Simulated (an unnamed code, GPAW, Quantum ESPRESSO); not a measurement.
**Angle-resolved view of monolayer T-VS2**

Aim: the bands that angle-resolved photoemission would see on monolayer T-VS2, and the vacuum level.

Method: DFT, PBEsol, plane-wave PAW, default files, scalar-relativistic, in the first sound run; inputs show where later runs differ, in the unnamed code, Quantum ESPRESSO 7.5 and GPAW 26.7.0.

This is a report of a sequence of runs, with most program output left out.

**1. The starting structure**

The structure is triclinic, space group P-1 (No. 2). The conventional cell has a = 3.265 Å, b = 3.265 Å, c = 11.259 Å, α = 83.40°, β = 88.10°, γ = 60.00°. Nearest to V lie 6 S at 2.36 Å. Nearest to S lie 3 V at 2.36 Å. Farther neighbours and most contacts between anions are not listed.

**2. The crystal that the slab is cut from**

The crystal itself, as given and without relaxation, is the reference for what the surface changes.

input.yaml

```yaml
crystal:
  lattice:
    - [3.2645132234, 0.0, 0.0]
    - [1.6322541864, 2.8271746159, 0.0]
    - [0.3728303126, 1.2786148785, 11.1801483656]
  atoms:
    - { symbol: V, position: [0.5, 0.0, 0.5], spin: 2.0 }
    - { symbol: S, position: [0.15240059, 0.7243468, 0.37256529] }
    - { symbol: S, position: [0.84759941, 0.2756532, 0.62743471] }
magnetization:
  spin_polarized: true
kpoints:
  mp_grid: { grid: [8, 8, 2] }
scf:
  occupations: { method: fermi_dirac, width: 0.05 }
  n_extra_bands: 4
hamiltonian:
  xc: pbesol
  pseudopotentials: { kind: paw }
output:
  forces: true
  stress: true
```

On the command line:

```
$ dft run input.yaml --threads 4 --pin off --max-ram 12288MiB --backend cpu --events-out ev --progress --plain --runs-dir out
```

Elapsed: 3.5 s, on 4 threads of AMD EPYC 9R14 (Zen 4), shared host; peak memory 0.6 GiB.

Numbers from this step:

* free energy: -4657.7537 eV
* energy at zero smearing: -4657.7495 eV
* smearing term TS: 0.008335 eV
* Fermi energy: 1.762 eV
* magnetization: 0.6100 μB
* absolute magnetization: 0.7562 μB
* site moments: 0.5402, -0.02112, -0.02112 μB
* symmetry operations: 2
* pressure: -2.803 GPa

This run is spin-polarised, with a net moment of 0.61 μB a cell.

**3. Relaxation**

System of this step: VS2. The cell holds 3 atoms: 2 S and 1 V. Cell: a = 3.265 Å, b = 3.265 Å, c = 17.849 Å, α = 90.0°, β = 90.0°, γ = 60.0°. It derives from VS2. How the cell was made: sheets cut from a layered crystal; 1 sheet. Regions: L1, 1 atom (1 S); L2, 1 atom (1 V); L3, 1 atom (1 S). Vacuum lies along c.

Levels and vacuum steps follow bond lengths, so the atoms are relaxed first. A dispersion term is on.

input.yaml

```yaml
crystal:
  lattice:
    - [3.264513223, 0.0, 0.0]
    - [1.632254186, 2.827174616, 0.0]
    - [0.0, 0.0, 17.8494779295]
  atoms:
    - { symbol: S, position: [0.777375601, 0.559416131, 0.579819643] }
    - { symbol: V, position: [0.444038951, 0.226129449, 0.5], spin: 2.0 }
    - { symbol: S, position: [0.110702301, 0.892842768, 0.420180357] }
magnetization:
  spin_polarized: true
kpoints:
  mp_grid: { grid: [12, 12, 1] }
scf:
  occupations: { method: fermi_dirac, width: 0.05 }
  n_extra_bands: 8
hamiltonian:
  xc: pbesol
  pseudopotentials: { kind: paw }
  dispersion: d3bj
output:
  forces: true
  write_potential: true
  volumetric_format: []
relax:
  f_tol: 0.03
  max_steps: 45
```

Run time: 17 s. Hardware: 4 threads; peak memory 0.84 GiB.

Step by step:

| step | energy less that of the first step (eV) | largest force component (eV/Å) |
| --- | --- | --- |
| 1 | 0.0000 | 0.1723 |
| 2 | -0.0021 | 0.0056 |
| 3 | -0.0021 | 0.0055 |

Forces are held to the 2 operations that the run works with; a distortion that breaks them can't arise in this run.

The atoms that moved most (Å):

| atom | dx | dy | dz | length |
| --- | --- | --- | --- | --- |
| S3 | 0.000 | 0.000 | 0.013 | 0.013 |
| S1 | 0.000 | 0.000 | -0.013 | 0.013 |

Final coordinates:

```xyz
3
Lattice="3.2645 0.0000 0.0000 1.6323 2.8272 0.0000 0.0000 0.0000 17.8495" Properties=species:S:1:pos:R:3
S     3.4509    1.5816   10.3367
V     1.8187    0.6393    8.9247
S     1.8187    2.5241    7.5128
```

Numbers from this step:

```
free energy               : -4658.3797 eV
energy at zero smearing   : -4658.3710 eV
smearing term TS          : 0.01748 eV
Fermi energy              : -1.016 eV
magnetization             : 0.5600 μB
absolute magnetization    : 0.7139 μB
site moments              : -0.02347, 0.5043, -0.02347 μB
work function, upper face : 5.615 eV
work function, lower face : 5.615 eV
```

The relaxation ends 0.7 meV an atom lower, with a largest force component of 0.0055 eV/Å.

**4. Layer-resolved bands, DOS and potential**

The main run: bands along the zone's path, the projected DOS and the planar potential.

input.yaml

```yaml
crystal:
  lattice:
    - [3.264513223, 0.0, 0.0]
    - [1.632254186, 2.827174616, 0.0]
    - [0.0, 0.0, 17.8494779295]
  atoms:
    - { symbol: S, position: [0.7773747897, 0.5594444261, 0.5791052968] }
    - { symbol: V, position: [0.444038951, 0.2261294493, 0.5], spin: 2.0 }
    - { symbol: S, position: [0.1107031123, 0.8928144725, 0.4208947032] }
magnetization:
  spin_polarized: true
kpoints:
  mp_grid: { grid: [12, 12, 1] }
scf:
  occupations: { method: fermi_dirac, width: 0.05 }
  n_extra_bands: 8
hamiltonian:
  xc: pbesol
  pseudopotentials: { kind: paw }
output:
  forces: true
  write_potential: true
  volumetric_format: []
  efg: { contact_densities: true }
  dos:
    projected: true
    de: 0.05
    e_range: [-30, 12]
    method: { smearing: { sigma: 0.15, scheme: gaussian } }
  eigenstates:
    kpoints:
      - [-0.33333333, 0.33333333, 0.0]
      - [-0.36666667, 0.31666667, 0.0]
      - [-0.4, 0.3, 0.0]
      - [-0.43333333, 0.28333333, 0.0]
      - [-0.46666667, 0.26666667, 0.0]
      - [0.5, 0.25, 0.0]
      # [... 40 more points ...]
      - [-0.36666667, 0.26666667, 0.0]
      - [-0.35, 0.3, 0.0]
    e_range: [-8.0, 4.0]
    unfold:
      supercell_matrix: [[1, 0, 0], [0, 1, 0], [0, 0, 1]]
      layers:
        axis: 3
        edges: [0.196798, 0.440671, 0.466386, 0.533614, 0.559329, 0.803201]
```

Run time: 8.2 s. Hardware: 4 threads; peak memory 0.73 GiB.

This step gave:

```
free energy                                    : -4657.7478 eV
energy at zero smearing                        : -4657.7391 eV
symmetry operations                            : 4
zero of energy                                 : Fermi level
share of occupied states in no projected shell : 0.0115 of the occupied states in the window
DOS at the Fermi level                         : 2.002 states/eV/cell
```

A(k,E), total, spin up over k along the path and E. Zero: Fermi level.

Ten even steps from '0' (0.02 eV⁻¹) to '9' (3.93 eV⁻¹), each cell a mean:
```
631001356531012322342110133246
233333321100000133200000001332
000111000000000000000000000000
111112221100000112222222221111
777765556652125666655444456777
444432221248984211111222223444
000123333345654432110000133100
000000011147565222333333310000
000001334661115765322222100000
000023114533333423565333310000
002321244101110120013333453100
664124542111111133111111135666
666774233346664335433455555556
113543321331113311323333334411
133114433100000133342100001231
742355453100000124533333333347
555521001332223320023111111245
000000000001110000001311113310
000000000000000000000023321000
000000000000000000000000000000
000000000000000000000000000000
000000000000000000000000000000
```
Columns: k along the path (Å⁻¹) from 0 to 3.04; rows upwards: E (eV) from -7.7 to 2.86.

A(k,E), total, spin dn over k along the path and E. Zero: Fermi level.

Values in eV⁻¹, 12 rows by 16 columns, each cell a mean:
```
1.31 1.05 1.04 1.31 1.44 0.61 0.20 0.35 1.01 1.12 0.67 0.27 0.23 0.49 1.03 1.31
1.55 1.44 1.34 1.25 1.10 0.49 0.22 0.30 0.92 1.53 1.49 1.31 1.23 1.30 1.52 1.57
1.58 1.71 1.75 1.68 1.77 2.35 2.24 2.39 1.69 0.81 0.70 0.83 0.89 1.03 1.48 1.55
0.14 0.17 0.25 0.42 0.53 1.13 2.75 1.99 0.94 1.01 1.02 0.99 0.98 0.86 0.25 0.15
0.10 0.12 0.29 0.93 1.52 1.97 0.44 1.15 2.03 1.74 1.03 0.81 0.78 0.23 0.12 0.10
0.32 0.79 0.98 1.05 1.41 0.68 0.98 0.79 0.92 0.59 1.24 1.41 1.37 1.62 0.69 0.32
2.53 2.12 1.99 1.51 1.24 1.29 1.80 1.57 1.19 1.58 1.11 1.42 1.71 1.88 2.33 2.53
0.73 1.34 1.29 1.52 1.01 0.83 0.32 0.55 1.03 1.06 1.40 0.90 0.67 0.73 1.26 0.77
2.49 1.74 1.80 1.41 1.16 0.71 0.39 0.53 0.95 1.43 1.46 1.06 0.99 1.00 1.13 2.36
0.37 0.45 0.20 0.11 0.13 0.40 0.69 0.57 0.21 0.11 0.34 0.95 0.82 0.92 0.99 0.45
0.07 0.07 0.05 0.04 0.04 0.05 0.05 0.05 0.04 0.04 0.05 0.13 0.34 0.24 0.10 0.07
0.03 0.03 0.03 0.02 0.02 0.02 0.02 0.02 0.02 0.02 0.03 0.04 0.04 0.04 0.04 0.03
```
Columns: k along the path (Å⁻¹) from 0 to 3.04; rows upwards: E (eV) from -7.7 to 2.86.

A(k,E), top over k along the path and E. Zero: Fermi level.

Ten even steps from '0' (0.01 eV⁻¹) to '9' (2.11 eV⁻¹), each cell a mean:
```
321001244320002322221000012123
011122211000000011100000000110
000000000000000000000000000000
111111112110001122110000000011
111122223443234432110000000111
000001111126973111000000001000
000000001114342111111111110000
000000011132123211111111100000
000001445641013666522222100000
000133223433333322465433410000
012421233100100120013444564210
664224431111111123111122235666
766773232223332213322344555567
123443311210001211333322223421
133114432100000023442100001231
853464333100000124434444443358
455421001232223210023111111344
000000000001110000001321123310
000000000000000000000023321000
000000000000000000000000000000
000000000000000000000000000000
000000000000000000000000000000
```
Columns: k along the path (Å⁻¹) from 0 to 3.04; rows upwards: E (eV) from -7.7 to 2.86.

A(k,E), middle over k along the path and E. Zero: Fermi level.

Ten even steps from '0' (0.01 eV⁻¹) to '9' (3.52 eV⁻¹), each cell a mean:
```
752112466420002333442100133358
233444321100000123210000001222
112223221000000011222333332211
777665444310001345666666666777
999986655553235554555555667999
444444433346764332111233344444
000112333335663333322222232100
000000000145454211222222200000
000000112431013333211111000000
000011013211111211232111100000
001100122000000010001111221100
442113321111211122211111112344
223442123346775323222344443222
001222211331112310122222222200
011002333100000123321000000110
321233332100000123321110111123
222210001222222210011000000122
000000000001110000000100011100
000000000000000000000011100000
000000000000000000000000000000
000000000000000000000000000000
000000000000000000000000000000
```
Columns: k along the path (Å⁻¹) from 0 to 3.04; rows upwards: E (eV) from -7.7 to 2.86.

Peaks of A(k,E) at the labelled points: for each region the eleven nearest the zero at most, each over 6 % of that point's highest, and the highest may be left out; weight and spread sum the levels within three half widths or 0.3 eV, so near peaks share levels. Peaks of the spectral function, the first 40 of 65 rows:

| point | weight on | E (eV) | A (1/eV) | weight near the peak | rms spread of levels (eV) |
| --- | --- | --- | --- | --- | --- |
| K | total | -4.74 | 10.5 | 6 | 0.08 |
| K | total | -3.16 | 5.555 | 6 | 0.186 |
| K | total | -2.8 | 8.369 | 6 | 0.186 |
| K | total | 0.32 | 2.975 | 3 | 0.192 |
| K | total | 0.74 | 5.992 | 4 | 0.21 |
| K | total | 1.2 | 5.105 | 3 | 0.162 |
| K | total | 2.6 | 5.639 | 4 | 0.119 |
| K | total | 2.8 | 5.623 | 4 | 0.119 |
| K | top | -4.74 | 2.948 | 1.7 | 0.082 |
| K | top | -3.16 | 1.966 | 1.797 | 0.195 |
| K | top | -2.8 | 2.217 | 1.797 | 0.195 |
| K | top | 0.72 | 0.444 | 0.228 | 0.152 |
| K | top | 1.22 | 0.401 | 0.19 | 0.124 |
| K | top | 2.6 | 0.78 | 0.552 | 0.119 |
| K | top | 2.8 | 0.767 | 0.552 | 0.119 |
| K | middle | -4.76 | 2.147 | 1.168 | 0.071 |
| K | middle | -2.8 | 2.736 | 1.491 | 0.107 |
| K | middle | 0.32 | 2.219 | 2.234 | 0.193 |
| K | middle | 0.74 | 4.427 | 2.989 | 0.211 |
| K | middle | 1.2 | 3.787 | 2.249 | 0.162 |
| K | middle | 2.6 | 3.387 | 2.405 | 0.119 |
| K | middle | 2.8 | 3.401 | 2.405 | 0.119 |
| Γ | total | -5.24 | 3.829 | 2 | 0.054 |
| Γ | total | -3.06 | 6.803 | 4 | 0.078 |
| Γ | total | -1.78 | 4.525 | 2 | 0.003 |
| Γ | total | -0.5 | 5.159 | 2 | 0 |
| Γ | total | 0.16 | 13.19 | 7 | 0.066 |
| Γ | top | -5.24 | 0.948 | 0.498 | 0.054 |
| Γ | top | -3.04 | 0.996 | 0.577 | 0.078 |
| Γ | top | -1.78 | 1.34 | 0.611 | 0.003 |
| Γ | top | 0.18 | 3.514 | 1.713 | 0.038 |
| Γ | middle | -5.24 | 1.479 | 0.77 | 0.054 |
| Γ | middle | -3.08 | 3.423 | 2.025 | 0.078 |
| Γ | middle | -1.78 | 0.739 | 0.281 | 0.003 |
| Γ | middle | -0.5 | 3.573 | 1.526 | 0 |
| Γ | middle | 0.06 | 4.588 | 2.203 | 0.049 |
| Γ | middle | 0.62 | 1.441 | 0.69 | 0.202 |
| M | total | -5.94 | 3.982 | 2 | 0.046 |
| M | total | -4.72 | 4.408 | 2 | 0.011 |
| M | total | -3.2 | 5.267 | 4 | 0.155 |

The DOS has structure finer than the step of the table below, so its rows give means over 1 eV, whole bins alone (the curve runs from -16.1 to 6.12 eV). Peaks (eV: height): total -12.3: 5.14, -4.7: 4.80, -3.2: 5.26, 1.0: 4.87; S 3p -4.7: 3.75, -3.2: 3.25, -2.2: 2.21, -1.5: 2.15; V 3d -3.1: 2.03, 1.0: 3.76, 3.1: 1.91; S 3s -12.3: 4.55.

* holds the states left over by the projection beside any projected weight of its own. The DOS by E, zero at the Fermi level; means over each step; values in states/eV/cell:

| E (eV) | total | S 3p | V 3d | S 3s | V 4p* | V 4s |
| --- | --- | --- | --- | --- | --- | --- |
| -15 | 4.2e-4 | 7.6e-6 | 0 | 2.3e-4 | 0 | 1.7e-4 |
| -14 | 0.436 | 0.0140 | 6.7e-4 | 0.268 | 0.00138 | 0.152 |
| -13 | 1.49 | 0.0483 | 0.0536 | 1.23 | 0.00925 | 0.144 |
| -12 | 2.08 | 0.0342 | 0.163 | 1.84 | 0.0103 | 0.0264 |
| -11 | 0 | 0 | 0 | 0 | 0 | 0 |
| -10 | 0 | 0 | 0 | 0 | 0 | 0 |
| -9 | 0 | 0 | 0 | 0 | 0 | 0 |
| -8 | 0 | 0 | 0 | 0 | 0 | 0 |
| -7 | 0 | 0 | 0 | 0 | 0 | 0 |
| -6 | 0.382 | 0.267 | 0.0698 | 0.00582 | 0.00450 | 0.0344 |
| -5 | 2.50 | 1.86 | 0.442 | 0.0673 | 0.0521 | 0.0745 |
| -4 | 1.99 | 1.37 | 0.480 | 0.0590 | 0.0386 | 0.0408 |
| -3 | 3.69 | 2.30 | 1.23 | 0.0804 | 0.0569 | 0.0208 |
| -2 | 2.31 | 1.82 | 0.380 | 0.0516 | 0.0471 | 0.0101 |
| -1 | 1.28 | 0.880 | 0.366 | 0.0114 | 0.0239 | 0.00242 |
| 0 | 1.88 | 0.399 | 1.42 | 0.0165 | 0.0380 | 0.00917 |
| 1 | 3.69 | 0.831 | 2.79 | 0.00476 | 0.0354 | 0.0265 |
| 2 | 1.10 | 0.328 | 0.693 | 0.0260 | 0.0456 | 0.00605 |
| 3 | 2.91 | 1.18 | 1.52 | 0.0927 | 0.109 | 0.00786 |
| 4 | 0.274 | 0.0953 | 0.150 | 0.0137 | 0.0108 | 0.00402 |
| 5 | 0.184 | 0.00220 | 0.00166 | 0.00598 | 0.163 | 0.0110 |

This run's widths, added to any smearing of the DOS itself: Gaussian 0.3 eV, Lorentzian 0.05 eV plus 0.08 an eV of depth. Table of intensity by binding energy, zero at the Fermi level; values in % of the maximum within 13 eV:

| binding energy (eV) | 21.2 eV | 40.8 eV | 150 eV | 1486.7 eV | 8047.8 eV |
| --- | --- | --- | --- | --- | --- |
| -1 | 1.11 | 1.14 | 1.17 | 0.849 | 0.383 |
| 0 | 31.0 | 45.7 | 34.4 | 11.5 | 2.45 |
| 1 | 30.5 | 27.8 | 29.7 | 17.8 | 4.33 |
| 2 | 58.9 | 43.7 | 55.5 | 40.7 | 11.9 |
| 3 | 97.1 | 97.2 | 97.2 | 55.7 | 15.0 |
| 4 | 47.6 | 40.9 | 46.4 | 31.9 | 10.4 |
| 5 | 47.3 | 36.3 | 45.2 | 34.1 | 11.7 |
| 6 | 11.1 | 8.86 | 10.8 | 8.68 | 3.63 |
| 7 | 2.13 | 2.02 | 2.43 | 2.70 | 1.72 |
| 8 | 1.00 | 1.28 | 1.54 | 2.51 | 2.06 |
| 9 | 0.605 | 1.26 | 1.53 | 3.42 | 3.16 |
| 10 | 0.409 | 1.84 | 2.26 | 6.16 | 5.99 |
| 11 | 0.297 | 4.42 | 5.44 | 16.4 | 16.3 |
| 12 | - | 20.3 | 24.9 | 77.1 | 76.9 |
| 13 | - | 16.6 | 21.2 | 68.4 | 68.9 |
| 14 | - | 5.69 | 7.54 | 25.4 | 26.0 |
| 15 | - | 1.95 | 2.54 | 8.25 | 8.38 |
| 16 | - | 0.938 | 1.20 | 3.71 | 3.73 |

Maxima picked by a test of local sharpness, so broad peaks and shoulders can be missing; peaks within 0.45 eV of a curve's cut are left out. Valence peaks, by row:

| photon energy (eV) | binding energy (eV) | height (% of the maximum within 13 eV) | main shell | its share (%) |
| --- | --- | --- | --- | --- |
| 21.2 | 4.65 | 63.16 | S 3p | 71.5 |
| 21.2 | 3.1 | 100 | S 3p | 52.82 |
| 21.2 | 2.05 | 59.12 | S 3p | 72.68 |
| 21.2 | 0.25 | 49.77 | V 3d | 83.22 |
| 40.8 | 12.4 | 25.93 | S 3s | 71.12 |
| 40.8 | 4.65 | 47.77 | V 3d | 63.61 |
| 40.8 | 3.1 | 100 | V 3d | 80.04 |
| 40.8 | 2 | 43.81 | V 3d | 63.12 |
| 40.8 | 0.25 | 73.71 | V 3d | 95.49 |
| 150 | 12.4 | 32.01 | S 3s | 82.04 |
| 150 | 4.65 | 60.11 | S 3p | 62.79 |
| 150 | 3.1 | 100 | V 3d | 54.36 |
| 150 | 2 | 55.73 | S 3p | 64.13 |
| 150 | 0.25 | 55.26 | V 3d | 86.51 |
| 1487 | 12.4 | 100 | S 3s | 97.13 |
| 1487 | 4.65 | 45.27 | S 3p | 75.27 |
| 1487 | 3.1 | 57.14 | S 3p | 69.77 |
| 1487 | 2.05 | 41.03 | S 3p | 79.03 |
| 1487 | 0.25 | 18.45 | V 3d | 55.44 |
| 8048 | 12.4 | 100 | S 3s | 98.14 |
| 8048 | 4.6 | 14.93 | S 3p | 49.48 |
| 8048 | 3.1 | 15.18 | S 3p | 57.48 |
| 8048 | 2.1 | 12.02 | S 3p | 58.86 |

From the Fermi level. The planar mean, electrostatic potential by z:

| z (Å) | planar mean, electrostatic potential (eV) |
| --- | --- |
| 0.0 | 5.62 |
| 0.5 | 5.62 |
| 1.0 | 5.62 |
| 1.5 | 5.62 |
| 2.0 | 5.62 |
| 2.5 | 5.62 |
| 3.0 | 5.61 |
| 3.5 | 5.61 |
| 4.0 | 5.61 |
| 4.5 | 5.61 |
| 5.0 | 5.60 |
| 5.5 | 5.53 |
| 6.0 | 5.21 |
| 6.5 | 3.60 |
| 7.0 | -3.08 |
| 7.5 | -7.34 |
| 8.0 | -7.01 |
| 8.5 | -8.03 |
| 9.0 | -9.15 |
| 9.5 | -7.24 |
| 10.0 | -7.44 |
| 10.5 | -6.74 |
| 11.0 | -0.474 |
| 11.5 | 4.37 |
| 12.0 | 5.36 |
| 12.5 | 5.56 |
| 13.0 | 5.60 |
| 13.5 | 5.61 |
| 14.0 | 5.61 |
| 14.5 | 5.61 |
| 15.0 | 5.61 |
| 15.5 | 5.62 |
| 16.0 | 5.62 |
| 16.5 | 5.62 |
| 17.0 | 5.62 |
| 17.5 | 5.62 |

Shapes are the site's partial DOS without matrix elements, which overweights lines from ligand s bands. The intensity by emission energy less the core level's binding energy, zero at the Fermi level; read off at these points; values in % of the unpolarised maximum:

| emission energy less the core level's binding energy (eV) | S K-beta | S K-beta, E along x | S K-beta, E along y | S K-beta, E along z | S L2,3 | V L-alpha |
| --- | --- | --- | --- | --- | --- | --- |
| -16.00 | 0.570 | 0.554 | 0.554 | 0.601 | 4.16 | 0.513 |
| -15.50 | 0.672 | 0.646 | 0.646 | 0.722 | 6.02 | 0.649 |
| -15.00 | 0.827 | 0.783 | 0.783 | 0.913 | 9.56 | 0.865 |
| -14.50 | 1.07 | 0.999 | 0.999 | 1.21 | 16.5 | 1.24 |
| -14.00 | 1.42 | 1.32 | 1.32 | 1.60 | 28.4 | 1.99 |
| -13.50 | 1.83 | 1.74 | 1.74 | 2.01 | 47.5 | 3.56 |
| -13.00 | 2.21 | 2.13 | 2.13 | 2.38 | 76.7 | 6.47 |
| -12.50 | 2.36 | 2.26 | 2.26 | 2.55 | 99.4 | 9.26 |
| -12.00 | 2.15 | 2.05 | 2.05 | 2.35 | 82.4 | 8.46 |
| -11.50 | 1.84 | 1.77 | 1.77 | 1.96 | 44.2 | 5.17 |
| -11.00 | 1.68 | 1.66 | 1.66 | 1.72 | 20.9 | 2.87 |
| -10.50 | 1.71 | 1.73 | 1.73 | 1.68 | 11.3 | 1.86 |
| -10.00 | 1.88 | 1.92 | 1.92 | 1.79 | 7.03 | 1.46 |
| -9.50 | 2.16 | 2.24 | 2.24 | 2.01 | 4.83 | 1.33 |
| -9.00 | 2.58 | 2.70 | 2.70 | 2.35 | 3.54 | 1.34 |
| -8.50 | 3.21 | 3.38 | 3.38 | 2.85 | 2.72 | 1.48 |
| -8.00 | 4.15 | 4.44 | 4.44 | 3.57 | 2.18 | 1.77 |
| -7.50 | 5.70 | 6.20 | 6.20 | 4.69 | 1.81 | 2.29 |
| -7.00 | 8.57 | 9.56 | 9.56 | 6.57 | 1.58 | 3.37 |
| -6.50 | 14.6 | 16.8 | 16.8 | 10.2 | 1.54 | 6.02 |
| -6.00 | 26.6 | 30.9 | 30.9 | 17.8 | 1.92 | 12.3 |
| -5.50 | 46.0 | 52.2 | 52.2 | 33.7 | 3.08 | 23.3 |
| -5.00 | 69.4 | 75.2 | 75.2 | 57.6 | 4.91 | 37.7 |
| -4.50 | 81.9 | 84.0 | 84.0 | 77.6 | 5.94 | 47.7 |
| -4.00 | 84.2 | 80.9 | 80.9 | 90.6 | 5.10 | 58.3 |
| -3.50 | 93.6 | 89.5 | 89.5 | 102 | 5.06 | 85.6 |
| -3.08 | 99.9 | 97.8 | 97.8 | 104 | 5.71 | 99.8 |
| -3.00 | 99.9 | 97.8 | 97.8 | 104 | 5.77 | 98.4 |
| -2.50 | 94.7 | 88.8 | 88.8 | 107 | 5.41 | 69.7 |
| -2.17 | 91.0 | 82.0 | 82.0 | 109 | 4.79 | 53.2 |
| -2.00 | 88.8 | 79.1 | 79.1 | 108 | 4.38 | 48.6 |
| -1.50 | 76.0 | 65.7 | 65.7 | 96.5 | 2.72 | 41.5 |
| -1.00 | 51.2 | 43.2 | 43.2 | 67.0 | 1.56 | 46.6 |
| -0.50 | 29.5 | 24.9 | 24.9 | 38.2 | 1.53 | 69.4 |
| 0.00 | 17.2 | 14.2 | 14.2 | 22.0 | 1.13 | 57.1 |
| 0.50 | 9.22 | 7.75 | 7.75 | 11.4 | 0.471 | 17.9 |
| 1.00 | 5.45 | 4.79 | 4.79 | 6.54 | 0.306 | 4.76 |

Recipe: projected DOS times atomic cross section and asymmetry factor (linear light, 54.7° from the polarisation), occupied states only, Fermi edge at 300 K, a Lorentzian width of 0.05 eV growing by 0.08 eV per eV of binding energy, and a resolution of 0.3 eV. Each atom is damped by exp[−depth/(λ cos θ)], θ = 75° from the normal, λ from the universal curve. Curves are cut 10 eV under the photon energy, above any shell that the free atom's threshold puts out of reach, or at the lower edge of the window: 11.2 eV at 21.2 eV, 16.1 eV at 40.8 eV, 16.1 eV at 150 eV, 16.1 eV at 1486.7 eV and 16.1 eV at 8047.8 eV. A star in tables and legends marks shells that hold the states left over by the projection (1.1 % of the filled ones), a stand-in for orbitals that the files don't project on. Matrix elements of the solid and inelastic losses aren't modelled, nor non-dipole terms, which matter above 3 keV.

Share of each shell in the spectrum's area (%), by photon energy:

| shell | 21.2 eV | 40.8 eV | 150 eV | 1486.7 eV | 8047.8 eV |
| --- | --- | --- | --- | --- | --- |
| S 3s | 0.0 | 12.7 | 16.3 | 55.0 | 83.4 |
| S 3p | 59.8 | 20.1 | 42.3 | 34.9 | 11.5 |
| V 4s | 0.1 | 0.3 | 0.3 | 1.9 | 4.3 |
| V 3d | 40.0 | 66.9 | 41.0 | 8.0 | 0.7 |

[end of part 1 of 3]

[Logs are printed without paths, hosts, clocks, repeated set-up lines and the standing remarks that a program may print on its own settings, such as how far it seeks lower states.]

[Hosts, paths, dates, database ids (printed as entryN), source tags and the programs' standing remarks are cut or masked in the printed files.]

[Maps of the electrostatic potential energy from the unnamed code leave out the sawtooth potential of an applied field or a dipole correction, so their vacuum need not be flat; work functions include it.]
